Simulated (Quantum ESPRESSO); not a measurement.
# AlAs under uniaxial strain along [100], part 2 of 3

How do the gap, the valleys and the masses of AlAs change under stress along [100]? The cell was relaxed beforehand at this level; its volume lies 3.6 % over that of the starting entry.

Quantum ESPRESSO 7.5; DFT PBE, spin-orbit coupling, plane waves, PseudoDojo fully relativistic norm-conserving pseudopotentials, table fr-pbe-0.4-standard.

So far, gap (eV): step 4 (band edges, strain +0 %) 1.40; step 6 (strain -0.005) 1.36; step 8 (strain 0.005) 1.38.

### Step 9. Cell, strain -1 %

The cell differs from the one that the last finished run ended in (a 4.045 → 4.064 Å, b 4.058 → 4.037 Å, c 4.058 → 4.037 Å, α 59.8 → 60.4°, β 60.1 → 59.8°, γ 60.1 → 59.8°).

The input, scf.in:

```
&CONTROL
  calculation = 'scf'
  prefix      = 'x'
  outdir      = './tmp'
  pseudo_dir  = './pseudo'
  tprnfor     = .true.
  tstress     = .true.
/
&SYSTEM
  ibrav       = 0
  nat         = 2
  ntyp        = 2
  ecutwfc     = 84.0
  occupations = 'smearing'
  smearing    = 'gaussian'
  degauss     = 0.001
  noncolin    = .true.
  lspinorb    = .true.
/
&ELECTRONS
  conv_thr         = 1.0d-10
  mixing_beta      = 0.7
  electron_maxstep = 100
/
ATOMIC_SPECIES
 Al     26.9815  Al.upf
 As     74.9216  As.upf
CELL_PARAMETERS angstrom
     0.000000000    2.874072126    2.873787391
     2.835533933    0.000000000    2.873787391
     2.835533933    2.874072126    0.000000000
ATOMIC_POSITIONS crystal
 Al     0.000000000   0.000000000   0.000000000
 As     0.750000000   0.750000000   0.750000000
K_POINTS automatic
 6 6 6 0 0 0
```

The run is started by

```bash
$ OMP_NUM_THREADS=1 mpirun -n 4 pw.x -nk 4 -in scf.in > scf.out
```

Output:

```text
[banner, memory and clock lines left out]
Program PWSCF v.7.5

     Message from routine setup:
     using ibrav=0 with symmetry is DISCOURAGED, use correct ibrav instead

     G-vector sticks info

     bravais-lattice index     =            0
     lattice parameter (alat)  =       7.6805  a.u.
     unit-cell volume          =     316.0922 (a.u.)^3
     number of atoms/cell      =            2
     number of atomic types    =            2
[...]
Total force =     0.000000     Total SCF correction =     0.000000

     Computing stress (Cartesian axis) and pressure

          total   stress  (Ry/bohr**3)                   (kbar)     P=        2.43
   0.00004936   0.00000000  -0.00000000            7.26        0.00       -0.00
  -0.00000000  -0.00000013  -0.00000000           -0.00       -0.02       -0.00
   0.00000000  -0.00000000   0.00000027            0.00       -0.00        0.04

     XML data file, charge density, pseudopotentials, collected wavefunctions
[key lines of the parts left out:]
!    total energy              =    -216.78910838 Ry
the Fermi energy is     6.5746 ev
convergence has been achieved in   9 iterations
```

It took 48 s on 4 MPI ranks of Arm Neoverse V2, shared host; peak memory 0.18 GiB.

With a free strain of +0.35 % and +0.34 %, built into this cell, the stress on the free axes is gone.

### Step 10. Band edges, strain -1 %

The input, bands.in:

```
&CONTROL
  verbosity = 'high'
  calculation = 'bands'
  prefix      = 'x'
  outdir      = './tmp'
  pseudo_dir  = './pseudo'
/
&SYSTEM
  nbnd = 34
  ibrav       = 0
  nat         = 2
  ntyp        = 2
  ecutwfc     = 84.0
  occupations = 'smearing'
  smearing    = 'gaussian'
  degauss     = 0.001
  noncolin    = .true.
  lspinorb    = .true.
/
&ELECTRONS
  diago_full_acc = .true.
  diago_thr_init = 1.0d-9
  conv_thr         = 1.0d-10
  mixing_beta      = 0.7
  electron_maxstep = 100
/
ATOMIC_SPECIES
 Al     26.9815  Al.upf
 As     74.9216  As.upf
CELL_PARAMETERS angstrom
     0.000000000    2.874072126    2.873787391
     2.835533933    0.000000000    2.873787391
     2.835533933    2.874072126    0.000000000
ATOMIC_POSITIONS crystal
 Al     0.000000000   0.000000000   0.000000000
 As     0.750000000   0.750000000   0.750000000
K_POINTS crystal
 212
   0.000000000  0.500000000  0.500000000 1
   0.000000000  0.518051570  0.518051570 1
   0.018296911  0.500000000  0.518296911 1
   0.018295099  0.518295099  0.500000000 1
   0.012937870  0.512764387  0.525702257 1
  -0.012937870  0.512764387  0.499826517 1
   0.012936588  0.525700976  0.512764387 1
  -0.012936588  0.499827799  0.512764387 1
      [... 204 more points cut here ...]
```

The run is started by

```bash
$ OMP_NUM_THREADS=1 mpirun -n 4 pw.x -nk 4 -in bands.in > bands.out
```

Output:

```text
[banner, memory and clock lines left out]
Program PWSCF v.7.5

     Atomic positions and unit cell read from directory:
     ./tmp/x.save/

     Message from routine setup:
     using ibrav=0 with symmetry is DISCOURAGED, use correct ibrav instead

     G-vector sticks info

     bravais-lattice index     =            0
     lattice parameter (alat)  =       7.6805  a.u.
     unit-cell volume          =     316.0922 (a.u.)^3
     number of atoms/cell      =            2
     number of atomic types    =            2
     number of electrons       =        18.00
[...]
k = 0.7426-0.0000-0.0000 (  4124 PWs)   bands (ev):

[...]
18.9460  18.9460

          k = 0.7167 0.0259-0.0000 (  4106 PWs)   bands (ev):

[...]
19.2461  19.2502

          k = 0.7167 0.0000 0.0259 (  4106 PWs)   bands (ev):

[...]
19.2470  19.2512

     [... levels at further points cut ...]
          k = 0.0112-0.0112-0.0112 (  4094 PWs)   bands (ev):

[...]
6.2640   6.2655   7.9812   7.9813  10.3703  10.3727  10.4041  10.4062
    10.4170  10.4173  14.8867  14.8867  14.9974  14.9982  15.2325  15.2334
    17.3872  17.3887

     XML data file, pseudopotentials, collected wavefunctions
```

Wall time 3.3 min (4 MPI ranks); peak memory 0.11 GiB.

Principal masses from central differences at 0.008 and 0.03 1/Å; none where several bands meet, where no mass tensor could be fitted or where the gap at the point is too small for a parabola; 0.04 and 0.08 1/Å away from Γ, extrapolated to zero step, since the plane-wave count jumps with k; further search points (duplicates, points on the flank of a listed extremum, points without a mass tensor) are left out; none for the valence maximum, since another band lies close below it and the curvature changes within a few kT or between the two step lengths. Band extrema:

```
      band        point   k1   k2   k3  valleys in the zone  degeneracy  E - E_VBM (eV)  direct gap there (eV)  m1 (m_e)  m2 (m_e)  m3 (m_e)  DOS mass of one valley (m_e)  conductivity mass (m_e)  non-parabolicity (1/eV)
conduction  (0,0.5,0.5)    0  0.5  0.5                    1           2           1.327                  3.547     0.247     0.247     0.911                         0.382                    0.327                        -
conduction  (0.5,0,0.5)  0.5    0  0.5                    2           2            1.39                  3.521     0.239     0.241     0.883                         0.371                    0.317                        -
   valence            Γ    0    0    0                    1           2               0                  1.672         -         -         -                             -                        -                        -
```

The gap is 1.327 eV, -71 meV against the first member of the series.

### Step 11. Cell, strain +1 %

The cell differs from the one that the last finished run ended in (a 4.064 → 4.038 Å, b 4.037 → 4.065 Å, c 4.037 → 4.065 Å, α 60.4 → 59.6°, β 59.8 → 60.2°, γ 59.8 → 60.2°).

Changes to scf.in since step 9:

```diff
@@ -28,5 +28,5 @@
 CELL_PARAMETERS angstrom
-     0.000000000    2.874072126    2.873787391
-     2.835533933    0.000000000    2.873787391
-     2.835533933    2.874072126    0.000000000
+     0.000000000    2.855812562    2.855421309
+     2.892817447    0.000000000    2.855421309
+     2.892817447    2.855812562    0.000000000
 ATOMIC_POSITIONS crystal
```

The run is started by

```bash
$ OMP_NUM_THREADS=1 mpirun -n 4 pw.x -nk 4 -in scf.in > scf.out
```

Output:

```text
[banner, memory and clock lines left out]
Program PWSCF v.7.5

     Message from routine setup:
     using ibrav=0 with symmetry is DISCOURAGED, use correct ibrav instead

     G-vector sticks info

     bravais-lattice index     =            0
     lattice parameter (alat)  =       7.6316  a.u.
     unit-cell volume          =     318.3813 (a.u.)^3
     number of atoms/cell      =            2
     number of atomic types    =            2
[...]
Total force =     0.000000     Total SCF correction =     0.000000

     Computing stress (Cartesian axis) and pressure

          total   stress  (Ry/bohr**3)                   (kbar)     P=       -2.42
  -0.00004996  -0.00000000   0.00000000           -7.35       -0.00        0.00
  -0.00000000   0.00000002   0.00000000           -0.00        0.00        0.00
   0.00000000   0.00000000   0.00000051            0.00        0.00        0.07

     XML data file, charge density, pseudopotentials, collected wavefunctions
[key lines of the parts left out:]
!    total energy              =    -216.78911218 Ry
the Fermi energy is     6.4416 ev
convergence has been achieved in   9 iterations
```

Wall time 47 s (4 MPI ranks); peak memory 0.18 GiB; 3.1 min of CPU time.

With a free strain of -0.29 % and -0.31 %, built into this cell, the stress on the free axes is gone.

### Step 12. Band edges, strain +1 %

The input, bands.in:

```
&CONTROL
  verbosity = 'high'
  calculation = 'bands'
  prefix      = 'x'
  outdir      = './tmp'
  pseudo_dir  = './pseudo'
/
&SYSTEM
  nbnd = 34
  ibrav       = 0
  nat         = 2
  ntyp        = 2
  ecutwfc     = 84.0
  occupations = 'smearing'
  smearing    = 'gaussian'
  degauss     = 0.001
  noncolin    = .true.
  lspinorb    = .true.
/
&ELECTRONS
  diago_full_acc = .true.
  diago_thr_init = 1.0d-9
  conv_thr         = 1.0d-10
  mixing_beta      = 0.7
  electron_maxstep = 100
/
ATOMIC_SPECIES
 Al     26.9815  Al.upf
 As     74.9216  As.upf
CELL_PARAMETERS angstrom
     0.000000000    2.855812562    2.855421309
     2.892817447    0.000000000    2.855421309
     2.892817447    2.855812562    0.000000000
ATOMIC_POSITIONS crystal
 Al     0.000000000   0.000000000   0.000000000
 As     0.750000000   0.750000000   0.750000000
K_POINTS crystal
 212
   0.000000000  0.500000000  0.500000000 1
   0.000000000  0.518416248  0.518416248 1
   0.018180667  0.500000000  0.518180667 1
   0.018178177  0.518178177  0.500000000 1
   0.012855673  0.513022254  0.525877927 1
  -0.012855673  0.513022254  0.500166581 1
   0.012853912  0.525876166  0.513022254 1
  -0.012853912  0.500168342  0.513022254 1
      [... 204 more points cut here ...]
```

The run is started by

```bash
$ OMP_NUM_THREADS=1 mpirun -n 4 pw.x -nk 4 -in bands.in > bands.out
```

Output:

```text
[banner, memory and clock lines left out]
Program PWSCF v.7.5

     Atomic positions and unit cell read from directory:
     ./tmp/x.save/

     Message from routine setup:
     using ibrav=0 with symmetry is DISCOURAGED, use correct ibrav instead

     G-vector sticks info

     bravais-lattice index     =            0
     lattice parameter (alat)  =       7.6316  a.u.
     unit-cell volume          =     318.3813 (a.u.)^3
     number of atoms/cell      =            2
     number of atomic types    =            2
     number of electrons       =        18.00
[...]
k = 0.7237 0.0000-0.0000 (  4140 PWs)   bands (ev):

[...]
18.9180  18.9180

          k = 0.6980 0.0257 0.0000 (  4140 PWs)   bands (ev):

[...]
19.1170  19.1212

          k = 0.6980 0.0000 0.0257 (  4140 PWs)   bands (ev):

[...]
19.1163  19.1205

     [... levels at further points cut ...]
          k = 0.0111-0.0111-0.0111 (  4142 PWs)   bands (ev):

[...]
6.1846   6.1850   7.8492   7.8493  10.2826  10.2844  10.3114  10.3118
    10.3293  10.3308  14.7709  14.7710  14.9079  14.9087  15.1398  15.1406
    17.2024  17.2033

     XML data file, pseudopotentials, collected wavefunctions
```

The job ended after 3.3 min (4 MPI ranks; peak memory 0.11 GiB).

Principal masses from central differences at 0.008 and 0.03 1/Å; none where several bands meet, where no mass tensor could be fitted or where the gap at the point is too small for a parabola; 0.04 and 0.08 1/Å away from Γ, extrapolated to zero step, since the plane-wave count jumps with k; none for the valence maximum, since another band lies close below it and the curvature changes within a few kT or between the two step lengths. Band extrema:

```
      band        point   k1   k2   k3  valleys in the zone  degeneracy  E - E_VBM (eV)  direct gap there (eV)  m1 (m_e)  m2 (m_e)  m3 (m_e)  DOS mass of one valley (m_e)  conductivity mass (m_e)  non-parabolicity (1/eV)
conduction  (0,0.5,0.5)    0  0.5  0.5                    1           2           1.424                   3.51     0.239     0.239     0.887                          0.37                    0.316                        -
conduction  (0.5,0,0.5)  0.5    0  0.5                    1           2           1.363                  3.534     0.245     0.247      0.91                          0.38                    0.325                        -
conduction  (0.5,0.5,0)  0.5  0.5    0                    1           2           1.363                  3.534     0.245     0.247      0.91                          0.38                    0.325                        -
   valence            Γ    0    0    0                    1           2               0                  1.619         -         -         -                             -                        -                        -
```

The gap is 1.363 eV, -35 meV against the first member of the series.

### Step 13. Cell, strain -2 %

The cell differs from the one that the last finished run ended in (a 4.038 → 4.078 Å, b 4.065 → 4.024 Å, c 4.065 → 4.024 Å, α 59.6 → 60.9°, β 60.2 → 59.6°, γ 60.2 → 59.6°).

Changes to scf.in since step 11:

```diff
@@ -28,5 +28,5 @@
 CELL_PARAMETERS angstrom
-     0.000000000    2.855812562    2.855421309
-     2.892817447    0.000000000    2.855421309
-     2.892817447    2.855812562    0.000000000
+     0.000000000    2.883790603    2.883113765
+     2.806892176    0.000000000    2.883113765
+     2.806892176    2.883790603    0.000000000
 ATOMIC_POSITIONS crystal
```

The run is started by

```bash
$ OMP_NUM_THREADS=1 mpirun -n 4 pw.x -nk 4 -in scf.in > scf.out
```

Output:

```text
[banner, memory and clock lines left out]
Program PWSCF v.7.5

     Message from routine setup:
     using ibrav=0 with symmetry is DISCOURAGED, use correct ibrav instead

     G-vector sticks info

     bravais-lattice index     =            0
     lattice parameter (alat)  =       7.7060  a.u.
     unit-cell volume          =     314.9763 (a.u.)^3
     number of atoms/cell      =            2
     number of atomic types    =            2
[...]
Total force =     0.000000     Total SCF correction =     0.000000

     Computing stress (Cartesian axis) and pressure

          total   stress  (Ry/bohr**3)                   (kbar)     P=        4.72
   0.00009583   0.00000000   0.00000000           14.10        0.00        0.00
   0.00000000  -0.00000029  -0.00000000            0.00       -0.04       -0.00
   0.00000000  -0.00000000   0.00000069            0.00       -0.00        0.10

     XML data file, charge density, pseudopotentials, collected wavefunctions
[key lines of the parts left out:]
!    total energy              =    -216.78887484 Ry
the Fermi energy is     6.7026 ev
convergence has been achieved in   9 iterations
```

Elapsed: 48 s, on 4 MPI ranks; peak memory 0.18 GiB; 3.2 min of CPU time.

With a free strain of +0.69 % and +0.66 %, built into this cell, the stress on the free axes is gone.

### Step 14. Band edges, strain -2 %

The input, bands.in:

```
&CONTROL
  verbosity = 'high'
  calculation = 'bands'
  prefix      = 'x'
  outdir      = './tmp'
  pseudo_dir  = './pseudo'
/
&SYSTEM
  nbnd = 34
  ibrav       = 0
  nat         = 2
  ntyp        = 2
  ecutwfc     = 84.0
  occupations = 'smearing'
  smearing    = 'gaussian'
  degauss     = 0.001
  noncolin    = .true.
  lspinorb    = .true.
/
&ELECTRONS
  diago_full_acc = .true.
  diago_thr_init = 1.0d-9
  conv_thr         = 1.0d-10
  mixing_beta      = 0.7
  electron_maxstep = 100
/
ATOMIC_SPECIES
 Al     26.9815  Al.upf
 As     74.9216  As.upf
CELL_PARAMETERS angstrom
     0.000000000    2.883790603    2.883113765
     2.806892176    0.000000000    2.883113765
     2.806892176    2.883790603    0.000000000
ATOMIC_POSITIONS crystal
 Al     0.000000000   0.000000000   0.000000000
 As     0.750000000   0.750000000   0.750000000
K_POINTS crystal
 212
   0.000000000  0.500000000  0.500000000 1
   0.000000000  0.517869231  0.517869231 1
   0.018358781  0.500000000  0.518358781 1
   0.018354472  0.518354472  0.500000000 1
   0.012981619  0.512635454  0.525617073 1
  -0.012981619  0.512635454  0.499653835 1
   0.012978572  0.525614026  0.512635454 1
  -0.012978572  0.499656882  0.512635454 1
      [... 204 more points cut here ...]
```

The run is started by

```bash
$ OMP_NUM_THREADS=1 mpirun -n 4 pw.x -nk 4 -in bands.in > bands.out
```

Output:

```text
[banner, memory and clock lines left out]
Program PWSCF v.7.5

     Atomic positions and unit cell read from directory:
     ./tmp/x.save/

     Message from routine setup:
     using ibrav=0 with symmetry is DISCOURAGED, use correct ibrav instead

     G-vector sticks info

     bravais-lattice index     =            0
     lattice parameter (alat)  =       7.7060  a.u.
     unit-cell volume          =     314.9763 (a.u.)^3
     number of atoms/cell      =            2
     number of atomic types    =            2
     number of electrons       =        18.00
[...]
k = 0.7524 0.0000-0.0000 (  4100 PWs)   bands (ev):

[...]
18.9618  18.9619

          k = 0.7264 0.0260 0.0000 (  4100 PWs)   bands (ev):

[...]
19.2870  19.2919

          k = 0.7264 0.0000 0.0260 (  4096 PWs)   bands (ev):

[...]
19.2894  19.2945

     [... levels at further points cut ...]
          k = 0.0112-0.0112-0.0112 (  4097 PWs)   bands (ev):

[...]
6.3283   6.3316   8.0428   8.0428  10.4054  10.4087  10.4540  10.4568
    10.4720  10.4723  14.9247  14.9256  14.9435  14.9435  15.3863  15.3874
    17.3317  17.3334

     XML data file, pseudopotentials, collected wavefunctions
```

Wall time 3.1 min (4 MPI ranks); peak memory 0.11 GiB; 13 min of CPU time.

Principal masses from central differences at 0.008 and 0.03 1/Å; none where several bands meet, where no mass tensor could be fitted or where the gap at the point is too small for a parabola; 0.04 and 0.08 1/Å away from Γ, extrapolated to zero step, since the plane-wave count jumps with k; further search points (duplicates, points on the flank of a listed extremum, points without a mass tensor) are left out. Band extrema:

```
      band        point   k1   k2   k3  valleys in the zone  degeneracy  E - E_VBM (eV)  direct gap there (eV)  m1 (m_e)  m2 (m_e)  m3 (m_e)  DOS mass of one valley (m_e)  conductivity mass (m_e)  non-parabolicity (1/eV)
conduction  (0,0.5,0.5)    0  0.5  0.5                    1           2           1.252                  3.566     0.252     0.252     0.932                          0.39                    0.333                        -
conduction  (0.5,0,0.5)  0.5    0  0.5                    2           2           1.379                  3.514     0.235      0.24     0.873                         0.366                    0.313                        -
   valence            Γ    0    0    0                    1           2               0                  1.667     0.121     0.342     0.344                         0.242                    0.213                        -
```

The gap is 1.252 eV, -145 meV against the first member of the series.

### Step 15. Cell, strain +2 %

The cell differs from the one that the last finished run ended in (a 4.078 → 4.026 Å, b 4.024 → 4.079 Å, c 4.024 → 4.079 Å, α 60.9 → 59.1°, β 59.6 → 60.4°, γ 59.6 → 60.4°).

Changes to scf.in since step 13:

```diff
@@ -28,5 +28,5 @@
 CELL_PARAMETERS angstrom
-     0.000000000    2.883790603    2.883113765
-     2.806892176    0.000000000    2.883113765
-     2.806892176    2.883790603    0.000000000
+     0.000000000    2.847157406    2.846589713
+     2.921459204    0.000000000    2.846589713
+     2.921459204    2.847157406    0.000000000
 ATOMIC_POSITIONS crystal
```

The run is started by

```bash
$ OMP_NUM_THREADS=1 mpirun -n 4 pw.x -nk 4 -in scf.in > scf.out
```

Output:

```text
[banner, memory and clock lines left out]
Program PWSCF v.7.5

     Message from routine setup:
     using ibrav=0 with symmetry is DISCOURAGED, use correct ibrav instead

     G-vector sticks info

     bravais-lattice index     =            0
     lattice parameter (alat)  =       7.6082  a.u.
     unit-cell volume          =     319.5676 (a.u.)^3
     number of atoms/cell      =            2
     number of atomic types    =            2
[...]
Total force =     0.000000     Total SCF correction =     0.000000

     Computing stress (Cartesian axis) and pressure

          total   stress  (Ry/bohr**3)                   (kbar)     P=       -4.98
  -0.00010259  -0.00000000  -0.00000000          -15.09       -0.00       -0.00
  -0.00000000   0.00000015  -0.00000000           -0.00        0.02       -0.00
   0.00000000  -0.00000000   0.00000082            0.00       -0.00        0.12

     XML data file, charge density, pseudopotentials, collected wavefunctions
[key lines of the parts left out:]
!    total energy              =    -216.78887304 Ry
the Fermi energy is     6.4355 ev
convergence has been achieved in   9 iterations
```

Elapsed: 45 s, on 4 MPI ranks; peak memory 0.18 GiB; 3 min of CPU time.

With a free strain of -0.59 % and -0.61 %, built into this cell, the stress on the free axes is gone.

[end of part 2 of 3]

[Launcher and loader lines and one remark on files are left out of these logs.]

[Logs are printed without paths, hosts, clocks, repeated set-up lines and the standing remarks that a program may print on its own settings, such as how far it seeks lower states.]

[Hosts, paths, dates, database ids (printed as entryN), source tags and the programs' standing remarks are cut or masked in the printed files.]
